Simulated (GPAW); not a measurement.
# Bands by layer and vacuum level of monolayer SiS2, part 3 of 4

Wanted: the bands by layer, the work function or ionisation potential, and valence spectra of monolayer SiS2.

GPAW 26.7.0; DFT, PBEsol, PAW datasets of GPAW, plane waves, scalar-relativistic.

So far, gap on the k-mesh (eV): step 2 (the crystal that the slab is cut from) 3.18.

**4. Layer-resolved bands, DOS and potential**

The main run: bands along the zone's path, the DOS and the planar potential.

File run.py:

```python
import json
import numpy as np
from ase import Atoms
from ase.parallel import paropen
from gpaw import GPAW, PW, FermiDirac, Mixer, MixerDif, setup_paths

setup_paths.insert(0, '.')
atoms = Atoms(['S', 'S', 'S', 'S', 'Si', 'Si', 'Si', 'Si', 'S', 'S', 'S', 'S'],
              cell=[[7.946856, 0.0, 0.0], [0.0, 5.879571, 0.0], [0.0, 0.0, 18.019175]],
              scaled_positions=[[0.355104, 0.655079, 0.584311], [0.144896, 0.15508, 0.584311], [0.895922, 0.689783, 0.577189], [0.604078, 0.189785, 0.577189], [0.13576, 0.815645, 0.540218], [0.36424, 0.315644, 0.540218], [0.635762, 0.152957, 0.459776], [0.864238, 0.652956, 0.459776], [0.395924, 0.278818, 0.422813], [0.104077, 0.778819, 0.422813], [0.855101, 0.313522, 0.41569], [0.6449, 0.813522, 0.41569]],
              pbc=(True, True, True))
params = dict(mode=PW(420),
              xc='PBEsol',
              kpts={'size': (4, 6, 1), 'gamma': True},
              occupations=FermiDirac(0.02),
              nbands=-17,
              maxiter=200,
              txt='gs.txt',
              mixer=Mixer(0.05, 8, 80))
atoms.calc = calc = GPAW(**params)
atoms.get_potential_energy()
ef = calc.get_fermi_level()
nk, ns = len(calc.get_ibz_k_points()), calc.get_number_of_spins()
out = dict(free=atoms.get_potential_energy(force_consistent=True), ef=ef, nel=calc.get_number_of_electrons(), cell=atoms.cell[:], frac=atoms.get_scaled_positions(wrap=False),
           eig=[[calc.get_eigenvalues(k, s) for k in range(nk)] for s in range(ns)], forces=atoms.get_forces(apply_constraint=False))
out['v'] = calc.get_electrostatic_potential().mean(axis=(0, 1))
out['site_potential'] = calc.get_atomic_electrostatic_potentials()
dos = calc.dos(shift_fermi_level=False)
e = ef + np.arange(-30, 12, 0.05)
out['e'], out['dos'] = e - ef, dos.raw_dos(e, width=0.12)
kpts = [[0.5, 0.0, 0.0], [0.4375, 0.0, 0.0], [0.375, 0.0, 0.0], [0.3125, 0.0, 0.0], ..., [0.5, 0.05, 0.0]]  # list cut here
bands = calc.fixed_density(kpts=kpts, symmetry='off', txt='bands.txt', convergence={'bands': -4})
out['band_e'] = [[bands.get_eigenvalues(k, s) for k in range(len(kpts))] for s in range(ns)]
bands.write('bands.gpw', mode='all')
with paropen('out.json', 'w') as f:
    json.dump(out, f, default=lambda a: a.tolist())
```

Command:

```sh
> gpaw-setup -f PBEsol S > setup.log
> gpaw-setup -f PBEsol Si > setup.log
> OMP_NUM_THREADS=1 mpirun -n 4 gpaw python run.py > run.log
```

Numbers of over 12 decimals in the logs are rounded to 6 here.

Log:

```text
__  _  _
 | _ |_)|_||  |
 |__||  | ||/\| - 26.7.0

units:  Angstrom and eV
cores:  4
OpenMP: True

Versions:

Paths:

Git-hashes:

OMP_NUM_THREADS: 1

Environment variables:
  GPAW_CPUPY:          False
  GPAW_DEBUG:          False
  GPAW_MPI_BACKEND:    cgpaw
  GPAW_MPI_OPTIONS:    None
  GPAW_NO_C_EXTENSION: False
  GPAW_NO_GPU_MPI:     False
  GPAW_TRACE:          False
  GPAW_USE_GPUS:       False

Input parameters:
  mode=PW(ecut=420.0),
  kpts=MonkhorstPack(size=(4, 6, 1), gamma=True),
  maxiter=200,
  mixer=Pulay(name='pulay', nmaxold=8, beta=0.05, weight=80, sigma=0.015, g_ss=None),
  nbands=-17,
  occupations=Occupations(name='fermi-dirac', width=0.02, fixmagmom=False),
  xc=XC(name='PBEsol')

Diagonalizing LCAO Hamiltonian
Converting LCAO to pw mode
     .-------------------.
    /|                   |
   / |                   |
  /  |                   |
 *   |                   |
 |   |                   |
 |   |                   |
 |   |                   |
 |   |                   |
 |   |                   |
 |   |                   |
 |   | Si  S          S  |
 |   |                   |
 |   S    Si  S      Si  |
 |   |S          S       |
 |   |        Si         |
 |   |    S        S     |
 |   |                   |
 |   |                   |
 |   |                   |
 |   |                   |
 |   |                   |
 |   .-------------------.
 |  /                   /
 | /                   /
 |/                   /
 *-------------------*

Atoms  # Å, Bohr magnetons
|    | symbol |        x |        y |         z |    initial magnetic moments |
|----|--------|----------|----------|-----------|-----------------------------|
|  0 |      S | 2.821960 | 3.851583 | 10.528802 | ( 0.0000,  0.0000,  0.0000) |
|  1 |      S | 1.151468 | 0.911804 | 10.528802 | ( 0.0000,  0.0000,  0.0000) |
|  2 |      S | 7.119763 | 4.055628 | 10.400470 | ( 0.0000,  0.0000,  0.0000) |
|  3 |      S | 4.800521 | 1.115854 | 10.400470 | ( 0.0000,  0.0000,  0.0000) |
|  4 |     Si | 1.078865 | 4.795643 |  9.734283 | ( 0.0000,  0.0000,  0.0000) |
|  5 |     Si | 2.894563 | 1.855851 |  9.734283 | ( 0.0000,  0.0000,  0.0000) |
|  6 |     Si | 5.052309 | 0.899322 |  8.284784 | ( 0.0000,  0.0000,  0.0000) |
|  7 |     Si | 6.867975 | 3.839101 |  8.284784 | ( 0.0000,  0.0000,  0.0000) |
|  8 |      S | 3.146351 | 1.639330 |  7.618741 | ( 0.0000,  0.0000,  0.0000) |
|  9 |      S | 0.827085 | 4.579122 |  7.618741 | ( 0.0000,  0.0000,  0.0000) |
| 10 |      S | 6.795365 | 1.843375 |  7.490391 | ( 0.0000,  0.0000,  0.0000) |
| 11 |      S | 5.124927 | 4.783160 |  7.490391 | ( 0.0000,  0.0000,  0.0000) |

Unit cell  # Å
| periodic |        x |        y |         z |   lengths |    angles |
|----------|----------|----------|-----------|-----------|-----------|
|      yes | 7.946856 | 0.000000 |  0.000000 |  7.946856 | 90.000000 |
|      yes | 0.000000 | 5.879571 |  0.000000 |  5.879571 | 90.000000 |
|      yes | 0.000000 | 0.000000 | 18.019175 | 18.019175 | 90.000000 |

Number of symmetries: 1
Symmetry operations  # r_c * U_cc + t_c -> r_c
|   | kind |            matrix            |
|---|------|------------------------------|
| 0 |  E   |  1, 0, 0,  0, 1, 0,  0, 0, 1 |

BZ-sampling:
  Number of BZ points: 24
  Number of IBZ points: 14

  Monkhorst-Pack size: [4, 6, 1]
  Monkhorst-Pack shift: [0.125, 0.083333, 0.0]

K-points  # in reciprocal-cell coordinates
|     |                                coordinates |     weight |
|-----|--------------------------------------------|------------|
|   0 | (  0.00000000,   0.00000000,   0.00000000) | 0.04166667 |
|   1 | (  0.00000000,   0.16666667,   0.00000000) | 0.08333333 |
|   2 | (  0.00000000,   0.33333333,   0.00000000) | 0.08333333 |
|   3 | (  0.00000000,   0.50000000,   0.00000000) | 0.04166667 |
|   4 | (  0.25000000,  -0.33333333,   0.00000000) | 0.08333333 |
|   5 | (  0.25000000,  -0.16666667,   0.00000000) | 0.08333333 |
|   6 | (  0.25000000,   0.00000000,   0.00000000) | 0.08333333 |
|   7 | (  0.25000000,   0.16666667,   0.00000000) | 0.08333333 |
|   8 | (  0.25000000,   0.33333333,   0.00000000) | 0.08333333 |
|   9 | (  0.25000000,   0.50000000,   0.00000000) | 0.08333333 |
| ... |                                            |            |
|  13 | (  0.50000000,   0.50000000,   0.00000000) | 0.04166667 |

Plane wave coefficients: 16494
Cutoff: 420.0 eV

Spin-components: 1 (collinear spins)
Bands:           49
Projectors:      60
Spin-degeneracy: 2
Datatype:        complex128

  Storage: CPU
  Wave functions: 180_895_456 bytes (45_223_864 per core)
  Projectors: 114_444_064 bytes (28_611_016 per core)

Parallelization:
  kpt:    4
  domain: 1
  band:   1

Density:
  Valence electrons: 64.0
  Components: 1
  Grid points: [40 28 90]
  Charge: 0.0  # |e|

Potential:
  Grid points: [40 28 90]

species:
  S:
    name:    Sulfur
    Z:       16.0
    valence: 6
    core:    10
    charge:  0.0  # [|e|]
    compensation charges:
      type: gauss
      rc: 0.24  # [Å]
      lmax: 2
    cutoffs:
      filter: 1.77  # [Å]
      core: 1.66  # [Å]
    projectors
    | kind |    occ | energy [eV] | rcut [Å] |
    |------|--------|-------------|----------|
    |   3s |  2.000 |     -17.192 |    0.974 |
    |   3p |  4.000 |      -6.978 |    0.979 |
    |    s |        |      10.020 |    0.974 |
    |    p |        |      20.234 |    0.979 |
    |    d |        |       0.000 |    0.900 |

    Using partial waves for S as LCAO basis

  Si:
    name:    Silicon
    Z:       14.0
    valence: 4
    core:    10
    charge:  0.0  # [|e|]
    compensation charges:
      type: gauss
      rc: 0.33  # [Å]
      lmax: 2
    cutoffs:
      filter: 1.86  # [Å]
      core: 2.06  # [Å]
    projectors
    | kind |    occ | energy [eV] | rcut [Å] |
    |------|--------|-------------|----------|
    |   3s |  2.000 |     -10.768 |    1.058 |
    |   3p |  2.000 |      -4.057 |    1.058 |
    |    s |        |      16.444 |    1.058 |
    |    p |        |      23.155 |    1.058 |
    |    d |        |       0.000 |    1.058 |

    Using partial waves for Si as LCAO basis

Reference energy: -118208.381479  # eV

eigensolver:
  PPCG
  Converge bands: occupied
  niter=2

density mixing:
  Pulay-Mixer
  Linear mixing parameters: 0.05
  Old densities: 8
  Fourier metric: weight=80, sigma=0.015

occupation numbers:
  Fermi-Dirac:
    width: 0.0200  # eV

poisson solver:
  ecut: 3360.0  # eV

xc functional:
  name: PBEsol with 2 nearest neighbor stencil

Initialization done in: 4.299 s

convergence criteria:
- Maximum [total energy] change in last 3 cyles: 0.0005 eV / valence electron
- Maximum integral of absolute [dens]ity change: 0.0001 electrons / valence electron
- Maximum integral of absolute [eigenst]ate change: 4e-08 eV^2 / valence electron
maximum number of iterations: 200

SCF iterations
|iter     |     time |      energy | eigst |  dens |
|---------|----------|-------------|-------|-------|
|iter:   1|       0s |  -66.204018 | +0.21 |       |
|iter:   2|       4s |  -66.585633 | -1.29 | -0.93 |
|iter:   3|       9s |  -66.237781 | -2.73 | -0.98 |
|iter:   4|      13s |  -65.514659 | -1.55 | -1.04 |
|iter:   5|      17s |  -65.481462 | -2.87 | -1.51 |
|iter:   6|      22s |  -65.480707 | -2.92 | -1.48 |
|iter:   7|      26s |  -65.480695c| -4.09 | -2.36 |
|iter:   8|      30s |  -65.478057c| -3.61 | -2.38 |
|iter:   9|      34s |  -65.477756c| -5.32 | -2.79 |
|iter:  10|      38s |  -65.477377c| -4.87 | -2.84 |
|iter:  11|      44s |  -65.477363c| -5.89 | -3.21 |
|iter:  12|      49s |  -65.477365c| -5.78 | -3.25 |
|iter:  13|      53s |  -65.477362c| -7.12 | -3.82 |
|iter:  14|      58s |  -65.477363c| -7.15 | -3.87 |
|iter:  15|      62s |  -65.477363c| -7.83c| -4.20c|

Converged in 15 steps
SCF loop duration: 66.051 s (4.403 s/step)
Energy contributions relative to reference atoms: (reference = -118208.381479)

Energy contributions:
  Kinetic:          69.519903
  Coulomb:         -67.302066
  Zero:              0.155421
  External:          0.000000
  Xc:              -67.850622
  Entropy:           0.000000
  Spinorbit:         0.000000
  ----------------------------
  Free energy:     -65.477363
  Extrapolated:    -65.477363

dipole moment: (-0.000262, -3.111650, -0.000083)  # |e|*Ang

Fermi level: -1.807
Eigenvalues  # (at kpt = [0.000, 0.000, 0.000])
| band index |      eig [eV] | occ [0-2] |
|------------|---------------|-----------|
|          0 |       -17.708 |     2.000 |
|        ... |               |           |
|         24 |        -5.077 |     2.000 |
|         25 |        -4.409 |     2.000 |
|         26 |        -4.343 |     2.000 |
|         27 |        -4.329 |     2.000 |
|         28 |        -3.928 |     2.000 |
|         29 |        -3.909 |     2.000 |
|         30 |        -3.862 |     2.000 |
|         31 |        -3.758 |     2.000 |
|         32 |        -0.151 |     0.000 |
|         33 |         0.214 |     0.000 |
|         34 |         0.392 |     0.000 |
|         35 |         0.588 |     0.000 |
|         36 |         0.861 |     0.000 |
|         37 |         1.449 |     0.000 |
|         38 |         1.577 |     0.000 |
|         39 |         1.744 |     0.000 |
|        ... |               |           |
|         48 |         3.231 |     0.000 |

Gap: 3.340 eV
Transition (v -> c):
  (s=0, k=12, n=31, [0.50, 0.33, 0.00]) -> (s=0, k=3, n=32, [0.00, 0.50, 0.00])
Direct/indirect transitions are different
Direct gap: 3.536 eV
Transition at: (s=0, k=3, n=31, [0.00, 0.50, 0.00])

Forces  # eV/Ang
|        x |        y |        z |
|----------|----------|----------|
|  0.00764 |  0.00911 |  0.00133 |  # S    0
| -0.00769 |  0.00905 |  0.00135 |  # S    1
|  0.00369 |  0.00796 | -0.01966 |  # S    2
| -0.00361 |  0.00790 | -0.01963 |  # S    3
|  0.01697 |  0.00725 |  0.01667 |  # Si   4
| -0.01699 |  0.00735 |  0.01664 |  # Si   5
|  0.01650 | -0.00712 | -0.01334 |  # Si   6
| -0.01635 | -0.00702 | -0.01334 |  # Si   7
|  0.00310 | -0.00799 |  0.01612 |  # S    8
| -0.00322 | -0.00804 |  0.01619 |  # S    9
|  0.00876 | -0.00926 | -0.00370 |  # S   10
| -0.00880 | -0.00922 | -0.00369 |  # S   11

Force computation time: 1.133  # s
```

Wall time 5.5 min (4 MPI ranks of Intel Xeon Platinum 8488C (Sapphire Rapids), shared host); 22 min of CPU time.

Numbers from this step:

| Property | Result |
| --- | --- |
| free energy | -65.4774 eV |
| Fermi energy | -1.807 eV |
| gap on the k-mesh | 3.340 eV |
| ionisation potential, upper face | 6.566 eV |
| upper vacuum level less the lowest empty level (Kohn–Sham affinity) | 3.265 eV |
| ionisation potential, lower face | 6.566 eV |
| gap on the path | 3.301 eV |

A(k,E), total over k along the path and E. Zero: valence-band maximum.

Ten even steps from '0' (0.22 eV⁻¹) to '9' (6.30 eV⁻¹), each cell a mean:
```
6666666666555544444445555555556677666
7777777777766777777766667888776555677
6655555555566666555555543222345677666
5667665545544444444444456677765555555
4333344555555554444445666666666655444
0000111222222223333333211000000000000
0000000000000000000000000000000000000
0000000000000000000000000000000000000
0000000000000000000000000000000000000
0000000000000000000000000000000000000
0000000000000000011111111111111110000
4555666666655566777777766666665555554
9888888888999987766666666666677778889
8887765555555666555555555666666677888
7777788888877777888887777777888887777
2333445555566666667777777777654333222
4443322111122334444443322222233444444
6665555444444444445555666777666555566
4444556666655554444444444444444544444
4443333333333322222222222222223333444
3333333222222111000000000111112233333
0000111111222222233333333333332111000
```
Columns: k along the path (Å⁻¹) from 0 to 1.86; rows upwards: E (eV) from -5.91 to 6.27.

A(k,E), top over k along the path and E. Zero: valence-band maximum.

Values in eV⁻¹, 12 rows by 16 columns, each cell a mean:
```
1.00 1.04 1.04 1.03 0.96 0.91 0.90 0.84 0.82 0.83 0.91 0.98 0.92 0.89 0.90 0.96
0.91 0.90 0.84 0.78 0.85 0.92 0.86 0.82 0.81 0.81 0.69 0.55 0.68 0.82 0.86 0.90
0.56 0.58 0.65 0.70 0.68 0.65 0.66 0.67 0.68 0.71 0.76 0.83 0.76 0.70 0.66 0.58
0.07 0.08 0.10 0.12 0.12 0.11 0.13 0.17 0.17 0.12 0.09 0.08 0.08 0.08 0.08 0.07
0.06 0.06 0.06 0.06 0.06 0.06 0.06 0.07 0.07 0.06 0.06 0.06 0.06 0.06 0.06 0.06
0.14 0.14 0.15 0.15 0.15 0.14 0.15 0.16 0.17 0.18 0.19 0.20 0.20 0.18 0.15 0.14
1.14 1.13 1.18 1.24 1.27 1.28 1.24 1.21 1.20 1.17 1.13 1.10 1.10 1.10 1.12 1.14
1.41 1.39 1.27 1.15 1.12 1.11 1.16 1.14 1.11 1.10 1.09 1.09 1.20 1.35 1.41 1.41
0.68 0.72 0.81 0.88 0.89 0.91 0.94 0.97 0.98 0.99 1.01 1.02 0.92 0.77 0.70 0.67
0.79 0.73 0.66 0.62 0.63 0.65 0.66 0.70 0.72 0.74 0.75 0.75 0.75 0.75 0.77 0.80
0.58 0.61 0.64 0.66 0.64 0.60 0.57 0.53 0.53 0.53 0.54 0.54 0.54 0.56 0.57 0.57
0.43 0.44 0.44 0.43 0.43 0.40 0.35 0.38 0.39 0.41 0.42 0.43 0.44 0.45 0.44 0.43
```
Columns: k along the path (Å⁻¹) from 0 to 1.86; rows upwards: E (eV) from -5.91 to 6.27.

A(k,E), middle over k along the path and E. Zero: valence-band maximum.

Ten even steps from '_' (0.04 eV⁻¹) to '@' (1.49 eV⁻¹), each cell a mean:
```
++++++++**********++++++++++++==========++++++************************++++
####%%%%%%##############****####################%%@@@@@@@@%%**++++++**####
**++++++++++++++++++**********++++++==++++++++==----::::--==++**####******
++********++================------------------==++**********++++++++++++++
======--====================================++******++++++++++++++++++====
______......::::::::::::::::::--------------::....________________________
__________________________________________________________________________
__________________________________________________________________________
__________________________________________________________________________
__________________________________________________________________________
__________________________________________________________________________
....::::::::::::::::::::::::::::::::::::::::::::::::::::::::::::::::......
----------------------====------::::::::::::::::::::::::::::--------------
====----------::::::::::::::--::::::::::::::------------------------======
============================================------------==================
..::::::::--------------========================----------::::::..........
----::::::................::::::----------::::::..........::::::----------
========--------------------------==========++++**********++++============
--------====++++++++++++++========================================--------
--------------::::::----------::::::::::::::::::::::::::::::::------------
====------------::::::::......____________________________....::--------==
________........::::::::::::............................::::......________
```
Columns: k along the path (Å⁻¹) from 0 to 1.86; rows upwards: E (eV) from -5.91 to 6.27.

[end of part 3 of 4]

[Logs are printed without paths, hosts, clocks, repeated set-up lines and the standing remarks that a program may print on its own settings, such as how far it seeks lower states.]

[Hosts, paths, dates, database ids (printed as entryN), source tags and the programs' standing remarks are cut or masked in the printed files.]

[Maps of the electrostatic potential energy from the unnamed code leave out the sawtooth potential of an applied field or a dipole correction, so their vacuum need not be flat; work functions include it.]
